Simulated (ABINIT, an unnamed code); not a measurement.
# GeS (Pnma): one GW calculation in two programs, part 2 of 2

Aim: repeat a many-body step on GeS (Pnma) in a second program.

ABINIT 10.8.3 and the unnamed code; PBE and many-body steps on it, plane waves. Known limits of the many-body steps: not at the basis limit; no spin-orbit coupling; coarse k mesh.

So far. Step 4 (ABINIT, norm-conserving, Godby-Needs plasmon pole): The gap on the mesh goes from 1.13 eV to 1.71 eV, a correction of +0.58 eV. Step 5 (unnamed code, norm-conserving, Godby-Needs plasmon pole): Against G0W0 in ABINIT (1×4×4 mesh, 111 bands, screening to 114.3 eV, Godby-Needs plasmon pole), the gap moves by −0.092 eV.

## Step 6: unnamed code, PAW, contour deformation

This step: G0W0 on PBE, plane waves, PAW.

Input file input.yaml:

```yaml
crystal:
  lattice:
    - [10.481, 0.0, 0.0]
    - [0.0, 3.646, 0.0]
    - [0.0, 0.0, 4.299]
  atoms:
    - { symbol: Ge, position: [0.1221, 0.25, 0.1277] }
    - { symbol: Ge, position: [0.3779, 0.75, 0.6277] }
    - { symbol: Ge, position: [0.6221, 0.25, 0.3723] }
    - { symbol: Ge, position: [0.8779, 0.75, 0.8723] }
    - { symbol: S, position: [0.8495, 0.25, 0.5023] }
    - { symbol: S, position: [0.6505, 0.75, 0.0023] }
    - { symbol: S, position: [0.3495, 0.25, 0.9977] }
    - { symbol: S, position: [0.1505, 0.75, 0.4977] }
kpoints:
  mp_grid: { grid: [1, 4, 4] }
hamiltonian:
  xc: pbe
scf:
  occupations: { method: fixed }
gw:
  n_empty_bands: 55
  ecut_chi: 114.29
  qp_bands: [v2, c2]
  qp_kpoints: [[0.0, 0.0, 0.0]]
  screening: { model: contour_deformation }
```

Run with:

```console
$ dft run input.yaml --threads 8 --pin off --max-ram 14745MiB --backend cpu --events-out ev --progress --plain --runs-dir out
```

Numbers of over 12 decimals in the logs are rounded to 6 here.

Log:

```text
[...]
Crystal: 8 atoms, lattice volume = 164.281 Å³
Basis set: ecut = 420 eV, 3225 PW (Γ)
Bands: 48, of which v1, the nominal top of the filled ones, is band 40 counted from 1 (39 counted from 0)
Symmetry: 8 space group operations
[...]
k-points: 9 of 16
[...]
SCF iter   1: F=—  HF=-20789.860265 eV  |F-HF|=—  |Δ(HF+E_count)|=         —  Δρ=2.39e-3  dr2=6.17e-3  ethr=1.77e-3  ⟨swp⟩=5.1  Hψ=1420  notcnv=0  defer=46
[...]
SCF iter   6: F=-20789.859338 eV  HF=-20789.859338 eV  |F-HF|=5.40e-8  |Δ(HF+E_count)|=   6.38e-7  Δρ=6.19e-6  dr2=5.09e-8  ethr=1.25e-10  ⟨swp⟩=7.2  Hψ=1839  notcnv=0
SCF 1 converged in 6 iterations: F = -20789.859338 eV  dr2 = 5.09e-8
[...]
NSCF: frozen V_eff on 9 k-points
G₀W₀ screening: q 1/9
[... further progress lines ...]
[...]
SCF converged after 6 iterations
Free energy (F): -20789.859338 eV
[...]
Internal energy: -20789.859338 eV  (E = F + TS)
E sigma→0 (E₀):  -20789.859338 eV
Fermi energy:    7.591255 eV
[...]
--- Band table (eV; the first three rows and the last of 9) ---
  k-point 0: bands = [... 36 lower, 5.9270, 6.7292, 6.7508, 7.5913, 8.6962, 10.1577, 10.3672, 10.6372, ... 4 higher]
  k-point 1: bands = [... 36 lower, 5.9679, 6.5404, 7.3332, 7.4983, 9.0996, 9.4787, 10.0330, 10.3813, ... 4 higher]
  k-point 2: bands = [... 36 lower, 6.6296, 6.6296, 7.3954, 7.3954, 9.3160, 9.3160, 10.1783, 10.1783, ... 4 higher]
  k-point 8: bands = [... 36 lower, 5.4050, 5.4050, 6.2109, 6.2109, 10.7305, 10.7305, 10.9115, 10.9115, ... 4 higher]
--- G₀W₀: contour deformation, 6 samples at zero and on the imaginary axis and 1 off it, 16 q-points, 55 empty bands' worth ---
[...]
0    39      6.7508   -16.8252     2.5283   -14.5738  0.7404     7.0263     7.0278  root
     0    40      7.5913   -17.2273     2.1870   -15.4751  0.7488     8.0235     8.0260  root
     0    41      8.6962    -8.0411    -3.2954   -12.1529  0.7704     9.5252     9.5126  root
     0    42     10.1577    -7.8005    -3.3640   -11.9639  0.7703    10.9705    10.9571  root
```

Wall time 3 s (8 threads of AMD EPYC 9R45, shared host); peak memory 0.77 GiB.

This step gave:

| Item | Value |
| --- | --- |
| G0W0 gap on the points computed | 1.487 eV |
| starting gap on the mesh | 1.105 eV |
| Z at the valence top | 0.7488 |
| Z at the conduction bottom | 0.7704 |
| k of the valence top | 0, 0, 0 |
| k of the conduction bottom | 0, 0, 0 |
| gap by the linearised equation | 1.502 eV |

Against G0W0 in ABINIT (1×4×4 mesh, 111 bands, screening to 114.3 eV, Godby-Needs plasmon pole), the gap moves by −0.221 eV.

## Step 7: unnamed code, norm-conserving, contour deformation

This step: G0W0 on PBE, plane waves, norm-conserving pseudopotentials.

Changes to input.yaml since step 6:

```diff
@@ -18,2 +18,3 @@
   xc: pbe
+  pseudopotentials: { kind: nc, accuracy: stringent }
 scf:
@@ -26 +27,4 @@
   screening: { model: contour_deformation }
+  pair_densities: pseudo
+basis:
+  ecutwfc: 1523.84
```

Log:

```text
[...]
Crystal: 8 atoms, lattice volume = 164.281 Å³
Basis set: ecut = 1523.84 eV, 22179 PW (Γ)
Bands: 68, of which v1, the nominal top of the filled ones, is band 56 counted from 1 (55 counted from 0)
Symmetry: 8 space group operations
[...]
k-points: 9 of 16
[...]
k-point 8: bands = [... 52 lower, 6.3762, 6.3762, 7.1829, 7.1829, 11.7027, 11.7027, 11.8859, 11.8859, ... 8 higher]
[...]
0    55      7.7222   -15.2190     2.5586   -12.8160  0.7396     7.8773     7.8778  root
     0    56      8.5620   -15.4335     2.2266   -13.4863  0.7479     8.8404     8.8415  root
     0    57      9.6708    -7.3078    -3.2812   -11.3820  0.7703    10.4754    10.4638  root
     0    58     11.1340    -6.9719    -3.3565   -11.1041  0.7700    11.9220    11.9097  root
[key lines of the parts left out:]
SCF converged after 8 iterations
Free energy (F): -31637.510486 eV
Fermi energy:    8.562048 eV
```

The job ended after 10 s (8 threads; peak memory 2.9 GiB).

This step gave:

| Quantity | Value |
| --- | --- |
| G0W0 gap on the points computed | 1.622 eV |
| starting gap on the mesh | 1.109 eV |
| k of the valence top | 0, 0, 0 |
| k of the conduction bottom | 0, 0, 0 |
| gap by the linearised equation | 1.635 eV |

Against G0W0 in the unnamed code (1×4×4 mesh, 95 bands, screening to 114.29 eV, contour deformation), the gap moves by +0.136 eV.

## Step 8: The runs together

Times are wall times on the hardware named with each run, good to a factor of about two. A run's time includes the screening step that it read.

| run | mesh | bands | screening cutoff (eV) | DFT gap (eV) | gap on the mesh (eV) | direct (eV) | ε∞ used | time |
| --- | --- | --- | --- | --- | --- | --- | --- | --- |
| ABINIT, norm-conserving, Godby-Needs plasmon pole | 1×4×4 | 111 | 114.3 | 1.130 | 1.708 | 1.708 | 11.76 | - |
| unnamed code, norm-conserving, Godby-Needs plasmon pole | 1×4×4 | 111 | 114.29 | 1.109 | 1.616 | - | 15.91 | 9.2 s |
| unnamed code, PAW, contour deformation | 1×4×4 | 95 | 114.29 | 1.105 | 1.487 | - | 15.96 | 3 s |
| unnamed code, norm-conserving, contour deformation | 1×4×4 | 111 | 114.29 | 1.109 | 1.622 | - | 15.91 | 10 s |

## Step 9: Results

| Item | Value |
| --- | --- |
| ABINIT, norm-conserving, Godby-Needs plasmon pole | 1.708 eV |
| unnamed code, norm-conserving, Godby-Needs plasmon pole | 1.616 eV |
| unnamed code, PAW, contour deformation | 1.487 eV |
| unnamed code, norm-conserving, contour deformation | 1.622 eV |
| known limits | not at the basis limit; no spin-orbit coupling; coarse k mesh |

**Reading.** The unnamed code, norm-conserving, Godby-Needs plasmon pole lies −0.092 eV from ABINIT, norm-conserving, Godby-Needs plasmon pole; the starts differ by −0.022 eV and the shifts by −0.071 eV. The unnamed code solves the quasiparticle equation for its root while ABINIT linearises it; linearised, the unnamed code gives 1.620 eV, −0.088 eV from ABINIT. The unnamed code, PAW, contour deformation lies −0.221 eV from ABINIT, norm-conserving, Godby-Needs plasmon pole; the starts differ by −0.025 eV and the shifts by −0.196 eV. The unnamed code solves the quasiparticle equation for its root while ABINIT linearises it; linearised, the unnamed code gives 1.502 eV, −0.206 eV from ABINIT. The unnamed code, norm-conserving, contour deformation lies −0.086 eV from ABINIT, norm-conserving, Godby-Needs plasmon pole; the starts differ by −0.022 eV and the shifts by −0.064 eV. The unnamed code solves the quasiparticle equation for its root while ABINIT linearises it; linearised, the unnamed code gives 1.635 eV, −0.073 eV from ABINIT. Rows with PAW differ in potentials and in the treatment of core-valence exchange; only pairs with norm-conserving files and the same frequency model test the programs themselves. The unnamed code builds its density on the GW mesh itself and its time holds the whole chain; ABINIT read a density from a denser mesh. Bands and cutoff are finite, so the gap is not at the basis limit. The miss can reach some tenths of an eV and take either sign; the mesh is an error of its own. In the G0W0 runs levels were corrected at 1 k point alone, so a gap called «on the mesh» is the least over those, and an edge elsewhere would be missed. The 1×4×4 mesh is coarse for this cell (its supercell is 10 Å along the shortest edge). The RPA ε∞ on it, from the PBE start, is 11.37, 12.15 and 24.20; such meshes misread the long-range screening, most where the gap is narrow. The many-body steps are scalar-relativistic: spin-orbit coupling is not in them.

[Paths, hosts, dates, memory and timing lines, banners, echoed tables and standing remarks are left out of the program output.]

[Logs are printed without paths, hosts, clocks, repeated set-up lines and the standing remarks that a program may print on its own settings, such as how far it seeks lower states.]

[Runs of the session that timed out or met a known fault of the program may be left out.]

[Hosts, paths, dates, database ids (printed as entryN), source tags and the programs' standing remarks are cut or masked in the printed files.]

[G0W0 gaps are taken among the corrected bands and points alone; a level outside them can change the order at an edge.]

[Where the unnamed code stands beside ABINIT at settings called matched, ABINIT's density can come from a denser mesh and the files from another edition; pairs whose starting gaps differed by over 0.03 eV were left out, so agreement reads better than it is.]
